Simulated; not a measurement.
# SiC (F-43m): Li_Si, q = 0, part 2 of 2

How does the lattice of SiC (F-43m) respond to Li_Si at charge 0, and which states lie at the filling edge? The model is a cell of 54 host atoms with 1 Si taken out and 1 Li put in.

Plane-wave PAW DFT, r2SCAN; relaxation and single points of a defect supercell.

So far: The starting structure; Geometry, r2SCAN.

**3. Single point**

Level of this step: plane-wave PAW DFT, r2SCAN; single point of a neutral defect supercell on the structure relaxed with r2SCAN; PAW set soft_1.

This run also reports how far each state near the gap is spread, and the spin density at the nuclei.

q0_M3.point/input.yaml

```yaml
crystal:
  checkpoint: "../q0_M3.relax.run"
  host: checkpoint
basis:
  ecutwfc: 500
  xc_grid: 2
hamiltonian:
  xc: r2scan
  pseudopotentials: { kind: paw, paw: { folder: soft_1 } }
kpoints:
  mp_grid: { grid: [2, 2, 2], shift: [0.5, 0.5, 0.5] }
magnetization:
  spin_polarized: true
  initial_magnetization: 3
  spin_locking: { lock_magnetization: hard }
scf:
  occupations: { method: fixed }
  max_iter: 100
output:
  forces: true
  eigenvalues: true
  charged_corrections:
    epsilon: 7.06
    static_epsilon: 10.43
    defect_position: [0.333333, 0.666667, 0.666667]
  eigenstates: { localisation: true }
  populations: true
  efg: {}
checkpoint:
  read: "../q0_M3.relax.run"
  write: "../q0_M3.point.run"
  compress: false
  write_wavefunctions: false
  write_every: 100000
```

On the command line:

```
$ dft run input.yaml --threads 4 --pin off --max-ram 7536MiB --backend cpu --events-out ev --progress --plain --runs-dir out
```

Numbers of over 12 decimals in the logs are rounded to 6 here.

The program printed:

```text
[...]
crystal.checkpoint: the structure is that of <dir>, a `relax` run, at its step 5: its result, under r2scan at a charge of 0 e; 54 atoms read, 0 with a starting moment; crystal.structure_sha256 for this input is
[...]
Crystal: 54 atoms, lattice volume = 558.142 Å³
Basis set: ecut = 500 eV, 14163 PW (Γ), exchange–correlation on 144×144×144 points (8 copies of the dense FFT grid, shifted against one another)
Bands: 163, of which v1, the nominal top of the filled ones, is band 108 counted from 1 (107 counted from 0)
Symmetry: 1 space group operations
[...]
k-points: 4 of 8 (time reversal used)
[...]
Stability of the state it starts from, as read at its close in the collinear treatment: not read, because the mixer in use, unlike msr1, does not test its closes by its own steps (another_mixer); its run was given moments
Starting moments: Σ|m| = 3 μB on 54 of 54 sites; this step starts from the density that it was given
[...]
SCF iter   1: F=—  HF=-23626.569423 eV  |F-HF|=—  |Δ(HF+E_count)|=         —  Δρ=1.45e-6 (↑1.38e-6 ↓1.45e-6)  dr2=4.16e-8  dr2_τ=1.60e-10  dr2_m=9.40e-11  M=3.000 μB ∫|m|=3.300 μB  β_m=1.20  ethr=6.13e-11  ⟨swp⟩=3.2  Hψ=3064  notcnv=0
[...]
SCF iter   2: F=-23626.569423 eV  HF=-23626.569423 eV  |F-HF|=3.64e-9  |Δ(HF+E_count)|=   3.87e-9  Δρ=1.06e-6 (↑1.04e-6 ↓1.06e-6)  dr2=2.17e-8  dr2_τ=8.86e-11  dr2_m=7.89e-12  M=3.000 μB ∫|m|=3.300 μB  ethr=1.94e-11  ⟨swp⟩=3.0  Hψ=2569  notcnv=0
SCF 1 converged in 2 iterations: F = -23626.569423 eV  dr2 = 2.17e-8
[...]
this state was not tested for a lower state beside it, because the mixer in use, unlike msr1, does not test its closes by its own steps (another_mixer; see scf.mixing.algorithm and scf.lower_state_search)
SCF converged after 2 iterations
Magnetization: 3.0000 μB (109.0000 up, 106.0000 down)
Absolute magnetization: 3.3059 μB (∫|ρ↑−ρ↓|, with the PAW one-centre terms)
[...]
Per-site moments (μB) at R_I (Å): [(-0.000153203, 0.778084), (0.00270059, 0.778052), (-0.000213448, 0.778221), [... 51 left out ...]
Free energy (F): -23626.569423 eV
[...]
Internal energy: -23626.569423 eV  (E = F + TS)
E sigma→0 (E₀):  -23626.569423 eV
Fermi energy:    9.182794 (↑ 9.182794, ↓ 8.880750) eV
[...]
--- Forces (eV/Å), atoms counted from 1 ---
  atom   1  Si     0.00109516     0.00022689    -0.00031319
  atom   2  C      0.00062043    -0.00076927    -0.00027840
  [... 14 atoms left out ...]
  atom  17  Si    -0.00162281     0.00005330    -0.00117379
  atom  18  C     -0.00260298     0.00048828     0.00084229
  [... 2 atoms left out ...]
  atom  21  Si     0.00296974    -0.00166625    -0.00013228
  [... 7 atoms left out ...]
  atom  29  Si    -0.00147245     0.00103014     0.00131098
  atom  30  C      0.00113462     0.00015959     0.00042989
  [... 2 atoms left out ...]
  atom  33  Si    -0.00055968    -0.00011502    -0.00083309
  atom  34  C     -0.00201560     0.00173709    -0.00019762
  atom  35  Li     0.00195302    -0.00319048    -0.00226950
  atom  36  C     -0.00224387     0.00176220     0.00150161
  [... 14 atoms left out ...]
  atom  51  Si     0.00011741    -0.00064618    -0.00054524
  [... 3 atoms left out ...]
  max |Σ_I F_I| component: 5.33e-3 eV/Å
--- PAW observables at the nuclei: V_zz in 10²¹ V/m², potentials from the cell's mean, atoms counted from 1 ---
  [... 32 lines on atoms farther from the defect left out ...]
  atom  17  Si V_zz =    -1.047039   η = 0.5681   by run symmetry: allowed
            electrostatic potential = -1361.330040 V   contact ρ = 12850.695093 e/Å³   contact ρ_s (e/Å³): all electrons -0.198196, valence -0.185219
  atom  18  C  V_zz =    +2.372958   η = 0.0353   by run symmetry: allowed
[...]
atom  21  Si V_zz =    -1.128789   η = 0.3540   by run symmetry: allowed
[...]
atom  29  Si V_zz =    -1.047418   η = 0.5745   by run symmetry: allowed
[...]
atom  30  C  V_zz =    +2.373289   η = 0.0349   by run symmetry: allowed
[...]
atom  33  Si V_zz =    -1.047635   η = 0.5711   by run symmetry: allowed
[...]
atom  34  C  V_zz =    +2.372126   η = 0.0352   by run symmetry: allowed
[...]
atom  35  Li V_zz =    +0.000534   η = 0.4636   by run symmetry: allowed
[...]
atom  36  C  V_zz =    +2.028343   η = 0.0007   by run symmetry: allowed
[...]
atom  51  Si V_zz =    -1.125138   η = 0.3593   by run symmetry: allowed
[...]
--- Band table (eV; the first three rows and the last of 8) ---
[...]
[... further k-points left out ...]
--- Löwdin populations: 54 sites ---
  site symbol       q [e]    m [muB]
     0     Si      2.9452    -0.0006
     1      C      4.9684     0.0044
  [... 14 atoms left out ...]
    16     Si      2.9518    -0.0245
    17      C      4.9134     0.6293
  [... 2 atoms left out ...]
    20     Si      2.9509    -0.0244
  [... 7 atoms left out ...]
    28     Si      2.9518    -0.0246
    29      C      4.9134     0.6296
  [... 2 atoms left out ...]
    32     Si      2.9518    -0.0246
    33      C      4.9135     0.6293
    34     Li      2.2707     0.0240
    35      C      4.9334     0.5802
  [... 14 atoms left out ...]
    50     Si      2.9510    -0.0244
  [... 3 atoms left out ...]
  spilling = 0.010250 (of n_electrons = 215.000000)
```

It took 49 s on 4 threads of Intel Xeon Platinum 8259CL at 2.50GHz (Skylake/Cascade Lake), shared host; peak memory 2.8 GiB; 3.1 min of CPU time.

From eigenstates.tsv, first k-point; energies on the run's zero. The participation number counts the atoms that a state is spread over, of 54; bands count from 0.

| spin | band | energy (eV) | occupation | participation | largest share on | share |
| --- | --- | --- | --- | --- | --- | --- |
| down | 100 | 8.305 | 1.00 | 38.6 | C10 | 0.05 |
| down | 101 | 8.308 | 1.00 | 35.0 | C20 | 0.05 |
| down | 102 | 8.443 | 1.00 | 35.4 | C36 | 0.05 |
| down | 103 | 8.443 | 1.00 | 35.4 | C24 | 0.05 |
| down | 104 | 8.881 | 1.00 | 35.5 | C10 | 0.05 |
| down | 105 | 8.881 | 1.00 | 35.5 | C10 | 0.05 |
| down | 106 | 10.125 | 0.00 | 5.8 | C36 | 0.38 |
| down | 107 | 10.547 | 0.00 | 6.3 | C34 | 0.34 |
| down | 108 | 10.547 | 0.00 | 6.3 | C18 | 0.31 |
| down | 109 | 12.120 | 0.00 | 48.4 | Si9 | 0.03 |
| down | 110 | 12.120 | 0.00 | 48.4 | Si9 | 0.03 |
| up | 103 | 8.339 | 1.00 | 34.3 | C16 | 0.06 |
| up | 104 | 8.705 | 1.00 | 28.5 | C30 | 0.09 |
| up | 105 | 8.705 | 1.00 | 28.5 | C18 | 0.08 |
| up | 106 | 8.815 | 1.00 | 7.8 | C36 | 0.32 |
| up | 107 | 9.182 | 1.00 | 15.1 | C30 | 0.16 |
| up | 108 | 9.183 | 1.00 | 15.0 | C18 | 0.19 |
| up | 109 | 12.059 | 0.00 | 49.0 | Si37 | 0.03 |
| up | 110 | 12.102 | 0.00 | 48.4 | Si9 | 0.03 |
| up | 111 | 12.102 | 0.00 | 48.4 | Si9 | 0.03 |
| up | 112 | 12.840 | 0.00 | 44.9 | Si17 | 0.04 |
| up | 113 | 12.863 | 0.00 | 46.6 | Si49 | 0.03 |

Under r2SCAN at the first k-point of a 2×2×2 shifted mesh, the highest filled state is spin up, spread over 15 of 54 atoms, and the lowest empty one, 0.94 eV above it, is spin down, spread over 6 of 54 atoms.

Valence electrons by atom (Löwdin), nearest atoms first, with the excess over far atoms of the same element, which can also hold differences between inequivalent host sites (the log counts sites from 0):

| atom | distance from the centre (Å) | electrons | excess |
| --- | --- | --- | --- |
| Li35 | 0.01 | 2.271 | - |
| C36 | 2.07 | 4.933 | -0.026 |
| C34 | 2.08 | 4.913 | -0.046 |
| C18 | 2.08 | 4.913 | -0.046 |
| C30 | 2.08 | 4.913 | -0.046 |
| Si33 | 3.08 | 2.952 | 0.007 |
| Si17 | 3.08 | 2.952 | 0.007 |
| Si29 | 3.08 | 2.952 | 0.007 |

The largest moments in the atoms' spheres: C30 0.33, C34 0.33, C18 0.33, C36 0.31, Li35 0.09, C32 0.07 μB.

Isotropic hyperfine couplings from the contact spin densities (Fermi contact term with core polarisation, no dipolar part), the largest:

| atom | isotope | distance from the centre (Å) | contact spin density (e/Å³) | A (MHz) |
| --- | --- | --- | --- | --- |
| C36 | 13C | 2.07 | 0.529 | 29.4 |
| C18 | 13C | 2.08 | 0.502 | 27.9 |
| C34 | 13C | 2.08 | 0.501 | 27.8 |
| C30 | 13C | 2.08 | 0.501 | 27.8 |
| Li35 | 7Li | 0.01 | 0.285 | 24.4 |
| Si25 | 29Si | 3.09 | -0.199 | 8.7 |
| Si47 | 29Si | 3.09 | -0.199 | 8.7 |
| Si13 | 29Si | 3.09 | -0.199 | 8.7 |
| Si21 | 29Si | 3.08 | -0.199 | 8.7 |
| Si5 | 29Si | 3.08 | -0.199 | 8.7 |

From the caveats of place-levels on the r2SCAN run of this state at a 2×2×2 shifted mesh, each cut to its opening words:

- charge 0 (3 μB): flagged: stability check not made

**4. Results**

| Item | Value |
| --- | --- |
| charge | 0 |
| total moment | 3.00 μB, locked in the input |
| energy gained in the first finished relaxation of this state as set up | 3.01 eV, from the randomly displaced start |
| largest displacement from the ideal sites | 0.20 Å |
| neighbours of Li35 | C 2.07, C 2.08, C 2.08, C 2.08, Si 3.07, Si 3.07, Si 3.07, Si 3.08, Si 3.08, Si 3.09, Si 3.09, Si 3.09, Si 3.09, Si 3.10 Å |
| move of Li35 off its site | 0.02 Å |
| highest filled state at the first k-point | spin up, spread over 15 of 54 atoms |
| lowest empty state at the first k-point | 0.94 eV above it, spin down, spread over 6 of 54 atoms |
| largest moment in an atom's sphere | 0.33 μB on C30; 3 others come within a tenth of that |
| largest contact hyperfine coupling | 29 MHz (13C, C36) |

At charge 0 the cell relaxes by 3.01 eV from its start (a figure that depends in part on that start) in its first finished relaxation; after the last one (r2SCAN) atoms stand up to 0.20 Å from the ideal sites; at the first k-point the highest filled state is spread over 15 of 54 atoms and the lowest empty one lies 0.94 eV above it. place-levels (r2SCAN) holds charge 0 at 3 μB (lowest) and 1 μB (0.04 eV over the lowest), and puts (+1/0) at 0.02 eV and (0/−1) at 0.79 eV above the valence top, with a gap of 1.71 eV. The energy fell by 3.013 eV from the randomly displaced start; against the sites as typed, C30 ends farthest off, by 0.20 Å, once the mean shift is taken out. What this leaves open: r2SCAN makes the gap too small and tends to spread out bound carriers.

[Logs are printed without paths, hosts, clocks, repeated set-up lines and the standing remarks that a program may print on its own settings, such as how far it seeks lower states.]

[Hosts, paths, dates, database ids (printed as entryN), source tags and the programs' standing remarks are cut or masked in the printed files.]

[A defect's name tells the site on which it was built; relaxed atoms can leave that site.]

[For some hosts the program warned that the k-mesh of the response run may be too coarse for force constants and the static dielectric constant; such warnings are not shown here.]
